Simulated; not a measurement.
# AlN (P6_3mc): V_N, q = +1

One charge state (+1) of a vacancy in AlN (P6_3mc), run in a cell of 72 host atoms with 1 N taken out.

Main program and level: unnamed code; plane-wave PAW DFT, PBEsol and HSE06; relaxation and single points of a defect supercell at fixed charge in a uniform background.

## (1) Starting point

The cell holds 71 atoms: 36 Al and 35 N. Cell: a = 9.341 Å, b = 9.341 Å, c = 9.967 Å, α = 90.0°, β = 90.0°, γ = 120.0°. It derives from AlN (space group P6_3mc). Nearest the centre at fractional (0.556, 0.444, 0.440): Al26 at 1.89 Å, Al57 at 1.89 Å, Al34 at 1.89 Å, Al33 at 1.90 Å, N32 at 3.07 Å, N63 at 3.07 Å, N28 at 3.07 Å, N59 at 3.07 Å. The cell carries charge +1.

Coordinates:

```xyz
71
Lattice="9.3408 0.0000 0.0000 -4.6704 8.0894 0.0000 0.0000 0.0000 9.9674" Properties=species:S:1:pos:R:3 pbc="T T T"
Al    1.5568    0.8988    2.4870
Al    0.0000    1.7976    4.9789
N     1.5568    0.8988    4.3904
N     0.0000    1.7976    1.8986
Al    1.5568    0.8988    7.4707
Al    0.0000    1.7976    9.9625
N     1.5568    0.8988    9.3741
N     0.0000    1.7976    6.8823
Al    0.0000    3.5953    2.4870
Al   -1.5568    4.4941    4.9789
N     0.0000    3.5953    4.3904
N    -1.5568    4.4941    1.8986
Al    0.0000    3.5953    7.4707
Al   -1.5568    4.4941    9.9625
N     0.0000    3.5953    9.3741
N    -1.5568    4.4941    6.8823
Al   -1.5568    6.2917    2.4870
Al   -3.1136    7.1906    4.9789
N    -1.5568    6.2917    4.3904
N    -3.1136    7.1906    1.8986
Al   -1.5568    6.2917    7.4707
Al   -3.1136    7.1906    9.9625
N    -1.5568    6.2917    9.3741
N    -3.1136    7.1906    6.8823
Al    4.6704    0.8988    2.4870
Al    3.1136    1.7976    4.9789
N     4.6704    0.8988    4.3904
N     3.1136    1.7976    1.8986
Al    4.6704    0.8988    7.4707
Al    3.1136    1.7976    9.9625
N     4.6704    0.8988    9.3741
N     3.1136    1.7976    6.8823
Al    3.1136    3.5953    2.4870
Al    1.5568    4.4941    4.9789
N     1.5568    4.4941    1.8986
Al    3.1136    3.5953    7.4707
Al    1.5568    4.4941    9.9625
N     3.1136    3.5953    9.3741
N     1.5568    4.4941    6.8823
Al    1.5568    6.2917    2.4870
Al    0.0000    7.1906    4.9789
N     1.5568    6.2917    4.3904
N     0.0000    7.1906    1.8986
Al    1.5568    6.2917    7.4707
Al    0.0000    7.1906    9.9625
N     1.5568    6.2917    9.3741
N     0.0000    7.1906    6.8823
Al    7.7840    0.8988    2.4870
Al    6.2272    1.7976    4.9789
N     7.7840    0.8988    4.3904
N     6.2272    1.7976    1.8986
Al    7.7840    0.8988    7.4707
Al    6.2272    1.7976    9.9625
N     7.7840    0.8988    9.3741
N     6.2272    1.7976    6.8823
Al    6.2272    3.5953    2.4870
Al    4.6704    4.4941    4.9789
N     6.2272    3.5953    4.3904
N     4.6704    4.4941    1.8986
Al    6.2272    3.5953    7.4707
Al    4.6704    4.4941    9.9625
N     6.2272    3.5953    9.3741
N     4.6704    4.4941    6.8823
Al    4.6704    6.2917    2.4870
Al    3.1136    7.1906    4.9789
N     4.6704    6.2917    4.3904
N     3.1136    7.1906    1.8986
Al    4.6704    6.2917    7.4707
Al    3.1136    7.1906    9.9625
N     4.6704    6.2917    9.3741
N     3.1136    7.1906    6.8823
```

Screening for the image-charge correction: ε∞ = (4.49, 4.49, 4.72), ε0 = (8.15, 8.15, 9.65), computed on the host (DFPT, PBEsol, on the r2SCAN cell), and a cell off the functional's own equilibrium shifts the ionic part.

The cell's shortest repeat is 9.3 Å.

## (2) Geometry, PBEsol

Each atom starts 0.04 Å or so off its site in a random direction: a symmetric start keeps its symmetry, and would miss off-centre moves and Jahn–Teller distortions. Forces are taken at one point at (¼, ¼, ¼). The cell holds 1 electron fewer than the neutral one, with a uniform background that keeps it neutral on the whole.

File qp1.relax/input.yaml:

```yaml
crystal:
  lattice:
    - [3.11360731, 3.0e-08, 0.0]
    - [-1.55680368, 2.69646302, 0.0]
    - [0.0, 0.0, 4.98367666]
  atoms:
    - { symbol: Al, position: [0.666667, 0.333333, 0.499034] }
    - { symbol: Al, position: [0.333333, 0.666667, 0.999034] }
    - { symbol: "N", position: [0.666667, 0.333333, 0.880966] }
    - { symbol: "N", position: [0.333333, 0.666667, 0.380966] }
  supercell: [3, 3, 2]
  defects: [{ vacancy: 34 }]
total_charge: 1
basis:
  ecutwfc: 420
  xc_grid: 2
hamiltonian:
  xc: pbesol
  pseudopotentials: { kind: paw, paw: { folder: soft_1 }, xc_functional: pbe }
kpoints:
  mp_grid: { grid: [1, 1, 1], shift: [0.25, 0.25, 0.25] }
scf:
  occupations: { method: fixed }
  max_iter: 60
output:
  forces: true
  charged_corrections:
    epsilon: [4.49, 4.49, 4.72]
    static_epsilon: [8.15, 8.15, 9.65]
    defect_position: [0.555556, 0.444444, 0.440482]
relax:
  f_tol: 0.02
  max_steps: 60
  random_displacement: { amplitude: 0.04, seed: 8750 }
checkpoint:
  write: "../qp1.relax.run"
  compress: false
  write_wavefunctions: true
  write_every: 100000
```

Launch:

```console
> dft run input.yaml --threads 8 --pin off --max-ram 18841MiB --backend cpu --events-out ev --progress --plain --runs-dir out
```

Numbers of over 12 decimals in the logs are rounded to 6 here.

Log:

```text
[... repeated set-up lines and file paths are left out, and long positions are rounded to six places ...]
Engine: dft, aarch64-unknown-linux-gnu
Pseudopotentials: kind: paw
Pseudopotential: Al, paw, valence charge 3, recommended cutoff 420 eV (normal), soft_1/Al.paw
Pseudopotential: N, paw, valence charge 5, recommended cutoff 420 eV (normal), soft_1/N.paw
Functional definition: PBEsol
  exchange = pbesol_x
  correlation = pbesol_c
Crystal: 71 atoms, lattice volume = 753.149 Å³
Basis set: ecut = 420 eV, 14757 PW (Γ), exchange–correlation on 128×128×144 points (8 copies of the dense FFT grid, shifted against one another)
Bands: 212, of which v1, the nominal top of the filled ones, is band 141 counted from 1 (140 counted from 0)
Symmetry: 1 space group operations
k-points: 1
Non-local potential: Al, projectors of the file, l = 0: 2, l = 1: 2, l = 2: 1
Non-local potential: N, projectors of the file, l = 0: 2, l = 1: 2, l = 2: 1
PAW form: soft (Blöchl's): semilocal exchange-correlation on the pseudo side does not see the compensation charge
PAW frozen core: Al, regenerated for the run's functional, and the local potential with it (the file was generated under x = pbe(κ = 0.804, μ = 0.219515), c = pbe(β = 0.066725))
PAW frozen core: N, regenerated for the run's functional, and the local potential with it (the file was generated under x = pbe(κ = 0.804, μ = 0.219515), c = pbe(β = 0.066725))
PAW one-centre angular grid: Al, 110 points (default); XC on 64 Gauss nodes
PAW one-centre angular grid: N, 110 points (default); XC on 64 Gauss nodes
Initial density: superposition of atomic densities (chi_scale 0.1, normalization cell, long waves kept (reshape's long-wave potential 0.20 eV rms))
Initial wavefunctions: pseudopotential atomic-orbital guess
Functional: x = pbesol(κ = 0.804, μ = 0.123457), c = pbesol(β = 0.046)
SCF iter   1: F=—  HF=-32290.330609 eV  |F-HF|=—  |Δ(HF+E_count)|=         —  Δρ=1.32e-1  dr2=1.64e2  ethr=3.10e-3  ⟨swp⟩=5.0  Hψ=662  notcnv=0  defer=68
preconditioner: auto → Resta (q_TF=auto, 2.316 Å⁻¹)  ε∞=3.6  [insulator: Δε(μ)=3.848 eV  Ē_g=14.062 eV  n_scr=144 (ndim 8)  ℏωp=22.7 eV  f_vac=0.000  ε∞_Penn≈3.6]
SCF iter   2: F=—  HF=-32242.696102 eV  |F-HF|=—  |Δ(HF+E_count)|=    4.76e1  Δρ=4.52e-2  dr2=8.37e0  ethr=3.10e-3  ⟨swp⟩=4.0  Hψ=467  notcnv=0  defer=68
SCF iter   3: F=—  HF=-32240.723597 eV  |F-HF|=—  |Δ(HF+E_count)|=    1.97e0  Δρ=2.29e-2  dr2=2.44e0  ethr=2.97e-3  ⟨swp⟩=1.0  Hψ=220  notcnv=0  defer=66
SCF iter   4: F=—  HF=-32240.188016 eV  |F-HF|=—  |Δ(HF+E_count)|=   5.36e-1  Δρ=2.34e-3  dr2=3.65e-2  ethr=8.65e-4  ⟨swp⟩=2.0  Hψ=148  notcnv=0  defer=69
SCF iter   5: F=—  HF=-32240.184938 eV  |F-HF|=—  |Δ(HF+E_count)|=   3.08e-3  Δρ=1.19e-3  dr2=1.01e-2  ethr=1.30e-5  ⟨swp⟩=2.0  Hψ=289  notcnv=0  defer=69
SCF iter   6: F=—  HF=-32240.184992 eV  |F-HF|=—  |Δ(HF+E_count)|=   5.31e-5  Δρ=4.96e-4  dr2=1.75e-3  ethr=3.57e-6  ⟨swp⟩=3.0  Hψ=295  notcnv=0  defer=69
SCF iter   7: F=—  HF=-32240.184887 eV  |F-HF|=—  |Δ(HF+E_count)|=   1.04e-4  Δρ=1.81e-4  dr2=2.46e-4  ethr=6.19e-7  ⟨swp⟩=3.0  Hψ=406  notcnv=0  defer=68
SCF iter   8: F=-32240.184852 eV  HF=-32240.184853 eV  |F-HF|=3.57e-7  |Δ(HF+E_count)|=   3.45e-5  Δρ=1.69e-5  dr2=1.89e-6  ethr=3.55e-9  ⟨swp⟩=3.0  Hψ=617  notcnv=0
SCF 1 converged in 8 iterations: F = -32240.184852 eV  dr2 = 1.89e-6
  greatest PAW one-centre occupation: 0.790 electrons in one spin orbital (limit 2), on the N atom at site 19 (counted from 0), in its partial waves of l = 0
relax step   1: F+E_penalty+E_count = -32240.18485248 eV  Δ(F+E_penalty+E_count) = +0.000e0 eV  max|allowed force component| = 1.630e0 eV/Å  Δτ_max = 0.0000 Å  (8 SCF iters, dr2 threshold 1.00e-5 eV, accepted)
[... the SCF cycles and remarks between the steps are left out from here to the last step ...]
relax step   2: F+E_penalty+E_count = -32241.19369449 eV  Δ(F+E_penalty+E_count) = -1.009e0 eV  max|allowed force component| = 9.852e-1 eV/Å  Δτ_max = 0.0989 Å  (5 SCF iters, dr2 threshold 1.00e-4 eV, accepted)
relax step   3: F+E_penalty+E_count = -32241.58583563 eV  Δ(F+E_penalty+E_count) = -3.921e-1 eV  max|allowed force component| = 5.184e-2 eV/Å  Δτ_max = 0.0410 Å  (5 SCF iters, dr2 threshold 6.07e-5 eV, accepted)
relax step   4: F+E_penalty+E_count = -32241.58715178 eV  Δ(F+E_penalty+E_count) = -1.316e-3 eV  max|allowed force component| = 3.216e-2 eV/Å  Δτ_max = 0.0076 Å  (6 SCF iters, accepted)
relax step   5: F+E_penalty+E_count = -32241.58679702 eV  Δ(F+E_penalty+E_count) = +3.548e-4 eV  max|allowed force component| = 4.462e-2 eV/Å  Δτ_max = 0.0055 Å  (6 SCF iters, rejected (line search))
SCF iter   1: F=—  HF=-32241.588185 eV  |F-HF|=—  |Δ(HF+E_count)|=         —  Δρ=2.90e-4  dr2=7.99e-4  ethr=2.78e-6  ⟨swp⟩=5.0  Hψ=366  notcnv=0  defer=69
SCF iter   2: F=—  HF=-32241.587949 eV  |F-HF|=—  |Δ(HF+E_count)|=   2.35e-4  Δρ=1.55e-4  dr2=2.20e-4  ethr=2.83e-7  ⟨swp⟩=1.0  Hψ=220  notcnv=0  defer=66
SCF iter   3: F=—  HF=-32241.587877 eV  |F-HF|=—  |Δ(HF+E_count)|=   7.24e-5  Δρ=5.44e-5  dr2=2.03e-5  ethr=7.79e-8  ⟨swp⟩=2.0  Hψ=252  notcnv=0  defer=66
SCF iter   4: F=—  HF=-32241.587574 eV  |F-HF|=—  |Δ(HF+E_count)|=   3.02e-4  Δρ=1.32e-5  dr2=9.00e-7  ethr=7.19e-9  ⟨swp⟩=2.0  Hψ=287  notcnv=0  defer=66
SCF iter   5: F=-32241.587574 eV  HF=-32241.587574 eV  |F-HF|=3.44e-8  |Δ(HF+E_count)|=   3.23e-8  Δρ=2.97e-6  dr2=6.56e-8  ethr=3.55e-11  ⟨swp⟩=4.0  Hψ=499  notcnv=0
SCF 6 converged in 5 iterations: F = -32241.587574 eV  dr2 = 6.56e-8
relax step   6: F+E_penalty+E_count = -32241.58757435 eV  Δ(F+E_penalty+E_count) = -4.226e-4 eV  max|allowed force component| = 4.492e-3 eV/Å  Δτ_max = 0.0027 Å  (5 SCF iters, accepted)
NSCF: frozen V_eff on 1 k-points
the band table was solved once a step of the walk had ended and its energy, with any forces and stress, was formed, with the checks that follow a solve (1173 applications of the Hamiltonian). They found nothing against the state; [...]
SCF converged after 5 iterations
Free energy (F): -32241.587574 eV
Harris-Foulkes:  -32241.587574 eV  (|F-HF|=3.44e-8)
Internal energy: -32241.587574 eV  (E = F + TS)
E sigma→0 (E₀):  -32241.587574 eV
Fermi energy:    7.283053 eV
--- Per-component energies (eV) ---
  E_band       = 475.253178
  E_kinetic    = 5460.116891
  E_local      = -7585.369484  (includes V_loc(G=0)·N_el)
  E_nonlocal   = 1578.326340
  E_hartree    = 2804.763668
  E_xc         = -3455.413271
  E_vxc        = -3741.773688  (∫ρ·V_xc dr)
  E_paw        = -20767.574687  (= ΣΔE_a)
  E_vpaw       = -845.609022  (= ΣTr[D̂ρ^β])
  E_aug_tail   = 0.029285  (compensation charges beyond the density's cutoff)
  E_ewald      = -10278.138782
  E_core_change = 1.672465  (= ΣΔE_core)
  E_smearing   = -0.000000  (= −TS)
  E_closure    = 0.000000  (closes the sum)
  E_deformation_potential = 16.998848  (in the stress; not in F)
  Σ components = -32241.587574   (vs F -32241.587574, Δ=0.00e0)
--- Forces (eV/Å), atoms counted from 1 ---
  atom   1  Al    -0.00118873    -0.00045154     0.00006719
  atom   2  Al    -0.00010891    -0.00126532     0.00081598
  [... 23 atoms left out ...]
  atom  26  Al     0.00103811     0.00242190    -0.00276113
  [... 1 atom left out ...]
  atom  28  N     -0.00045601     0.00121671     0.00176221
  [... 3 atoms left out ...]
  atom  32  N     -0.00096554    -0.00150678     0.00089260
  atom  33  Al     0.00155498     0.00043382    -0.00449262
  atom  34  Al    -0.00113408     0.00175324    -0.00057388
  atom  35  N     -0.00006812    -0.00097978     0.00173123
  [... 3 atoms left out ...]
  atom  39  N     -0.00030478     0.00014750    -0.00116929
  [... 17 atoms left out ...]
  atom  57  Al    -0.00023756    -0.00024255    -0.00114658
  [... 1 atom left out ...]
  atom  59  N     -0.00243473    -0.00036884     0.00219123
  [... 3 atoms left out ...]
  atom  63  N     -0.00050978     0.00018372    -0.00063593
  [... 8 atoms left out ...]
  max |Σ_I F_I| component: 7.04e-5 eV/Å
--- Charged-cell corrections in eV (Makov–Payne, q = +1.000 e, ε = [8.150, 8.150, 9.650]) ---
  F (periodic)     = -32241.587574  (uncorrected; the corrections below are reported, never added to it)
  E_corr1          = +0.262295  (monopole, q²α_M/2ε̄L, of the cell on which ε is isotropic)
  F Makov-Payne    = -32241.325280  (F + E_corr1; no measured alignment; for a localised charge, not one spread in a band: unchecked)
  no potential alignment in this run, which stands beside a crystal: run the host's input off dft write-host-input, and read the two finished runs by dft place-levels (neither reads a slab, a wire or a sheet, whose cell leaves a vacuum)
--- Band table (eV) ---
  k-point 0: bands = ["-7.8614", "-7.5514", "-7.5402", "-7.4083", [... 204 left out ...] "16.6738", "16.6975", "16.7178", "16.7385"]
--- Relaxed structure (6 steps of the walk, 5 accepted, 0 SCFs on fresh bases) ---
  F+E_penalty+E_count = -32241.58757435 eV   max|allowed force component| = 4.492e-3 eV/Å
  atoms:
    - { symbol: Al, position: [0.220649, 0.111040, 0.249115] }
    - { symbol: Al, position: [0.110052, 0.221940, 0.500075] }
    [... 23 atoms left out ...]
    - { symbol: Al, position: [0.441449, 0.217546, 0.500130] }
    [... 1 atom left out ...]
    - { symbol: N, position: [0.444307, 0.222665, 0.192245] }
    [... 3 atoms left out ...]
    - { symbol: N, position: [0.444929, 0.223994, 0.688881] }
    - { symbol: Al, position: [0.555171, 0.444955, 0.242018] }
    - { symbol: Al, position: [0.441763, 0.558428, 0.500370] }
    - { symbol: N, position: [0.444315, 0.555819, 0.191817] }
    [... 3 atoms left out ...]
    - { symbol: N, position: [0.444920, 0.555263, 0.689175] }
    [... 17 atoms left out ...]
    - { symbol: Al, position: [0.782568, 0.558696, 0.500119] }
    [... 1 atom left out ...]
    - { symbol: N, position: [0.777502, 0.555900, 0.192295] }
    [... 3 atoms left out ...]
    - { symbol: N, position: [0.776202, 0.555218, 0.688928] }
    [... 8 atoms left out ...]
```

Run time: 17 s. Hardware: 8 threads of Arm Neoverse V2, shared host; peak memory 1.2 GiB.

Relaxation path:

```csv
step,energy less that of the first step (eV),largest force component (eV/Å)
1,0.0000,1.6299
2,-1.0088,0.9852
3,-1.4010,0.0518
4,-1.4023,0.0322
5,-1.4019,0.0446
6,-1.4027,0.0045
```

Relaxation step 5 was tried and not accepted.

The atoms that moved most (Å, from the sites as typed, ahead of the random displacement, the mean shift of all atoms taken out):

```csv
atom,dx,dy,dz,length
Al33,-0.001,0.000,-0.072,0.072
Al26,-0.001,-0.042,0.009,0.042
Al57,0.035,0.022,0.008,0.042
Al34,-0.034,0.020,0.011,0.040
N59,0.001,-0.001,0.021,0.021
N28,0.002,0.000,0.020,0.020
N32,0.001,0.011,-0.014,0.017
N63,-0.008,-0.006,-0.013,0.017
```

The largest force component ends at 0.0045 eV/Å, within the tolerance of 0.02 eV/Å. The energy fell by 1.40 eV, counted from the randomly displaced start.

Neighbours of the ideal centre at the end:

```csv
atom,distance (Å)
Al26,1.929
Al57,1.930
Al34,1.937
Al33,1.978
N32,3.051
N63,3.053
N28,3.056
N59,3.057
N39,3.058
N35,3.064
Al36,3.092
N27,3.098
N58,3.099
N3,3.107
N66,3.109
N11,3.111
```

## (3) Single point on the relaxed structure

The energy is taken again at the zone centre alone, on the same structure.

The sampling is now the zone centre alone.

File qp1.gamma/input.yaml:

```yaml
crystal:
  checkpoint: "../qp1.relax.run"
  host: checkpoint
total_charge: 1
basis:
  ecutwfc: 420
  xc_grid: 2
hamiltonian:
  xc: pbesol
  pseudopotentials: { kind: paw, paw: { folder: soft_1 }, xc_functional: pbe }
kpoints:
  mp_grid: { grid: [1, 1, 1] }
scf:
  occupations: { method: fixed }
  max_iter: 60
output:
  forces: true
  charged_corrections:
    epsilon: [4.49, 4.49, 4.72]
    static_epsilon: [8.15, 8.15, 9.65]
    defect_position: [0.555556, 0.444444, 0.440482]
  eigenvalues: true
checkpoint:
  read: "../qp1.relax.run"
  write: "../qp1.gamma.run"
  compress: false
  write_wavefunctions: false
  write_every: 100000
```

Log:

```text
[...]
crystal.checkpoint: the structure is that of <dir>, a `relax` run, at its step 6: its result, under pbesol at a charge of 1 e; 71 atoms read, 0 with a starting moment; crystal.structure_sha256 for this input is
[...]
Crystal: 71 atoms, lattice volume = 753.149 Å³
Basis set: ecut = 420 eV, 14757 PW (Γ), exchange–correlation on 128×128×144 points (8 copies of the dense FFT grid, shifted against one another)
Bands: 212, of which v1, the nominal top of the filled ones, is band 141 counted from 1 (140 counted from 0)
Symmetry: 1 space group operations
[...]
k-points: 1
[...]
iter 1 solved again at ethr=7.60e-5 eV; its pass at ethr=3.10e-3 eV (dr2=2.14e-1 eV) is discarded
[...]
SCF iter   8: F=-32237.904745 eV  HF=-32237.904745 eV  |F-HF|=1.70e-9  |Δ(HF+E_count)|=   2.77e-8  Δρ=1.27e-6  dr2=1.34e-8  ethr=3.55e-11  ⟨swp⟩=18.0  Hψ=1462  notcnv=0
SCF 1 converged in 8 iterations: F = -32237.904745 eV  dr2 = 1.34e-8
[...]
SCF converged after 8 iterations
Free energy (F): -32237.904745 eV
[...]
Internal energy: -32237.904745 eV  (E = F + TS)
E sigma→0 (E₀):  -32237.904745 eV
Fermi energy:    6.923756 eV
[...]
--- Forces (eV/Å), atoms counted from 1 ---
  atom   1  Al     0.03339320    -0.00949019    -0.17645221
  atom   2  Al    -0.07336818     0.03221352    -0.06588047
  [... 23 atoms left out ...]
  atom  26  Al     0.03120664    -0.04254648     0.04555904
  [... 1 atom left out ...]
  atom  28  N     -0.03617083     0.04398140     0.06653260
  [... 3 atoms left out ...]
  atom  32  N     -0.03078913     0.00611529     0.09861831
  atom  33  Al     0.03764010    -0.01724073    -0.16110999
  atom  34  Al    -0.07471840     0.04279195     0.00097137
  atom  35  N     -0.01720301     0.01061091     0.09620320
  [... 3 atoms left out ...]
  atom  39  N     -0.03502483     0.02092513     0.07574345
  [... 17 atoms left out ...]
  atom  57  Al     0.05546874    -0.00480521     0.04653362
  [... 1 atom left out ...]
  atom  59  N     -0.05614186     0.00391893     0.06125641
  [... 3 atoms left out ...]
  atom  63  N     -0.02478708     0.02469181     0.09010511
  [... 8 atoms left out ...]
  max |Σ_I F_I| component: 8.05e-5 eV/Å
[...]
F Makov-Payne    = n/a  (the rows are of the electrons' constant alone; dft place-levels tells what screens the charge)
[...]
--- Band table (eV) ---
[...]
```

Elapsed: 2.6 s, on 8 threads; peak memory 0.84 GiB.

The column dr2 measures how far the density is from self-consistency, as an energy; F and HF (Harris–Foulkes) agree once it is small.

Under PBEsol at the zone centre alone the largest force component on this structure is 0.18 eV/Å, so it isn't at rest in these settings. Filled and empty levels lie 4.00 eV apart.

(Part 1 of 2 ends here.)

[Logs are printed without paths, hosts, clocks, repeated set-up lines and the standing remarks that a program may print on its own settings, such as how far it seeks lower states.]

[Hosts, paths, dates, database ids (printed as entryN), source tags and the programs' standing remarks are cut or masked in the printed files.]

[A defect's name tells the site on which it was built; relaxed atoms can leave that site.]

[For some hosts the program warned that the k-mesh of the response run may be too coarse for force constants and the static dielectric constant; such warnings are not shown here.]
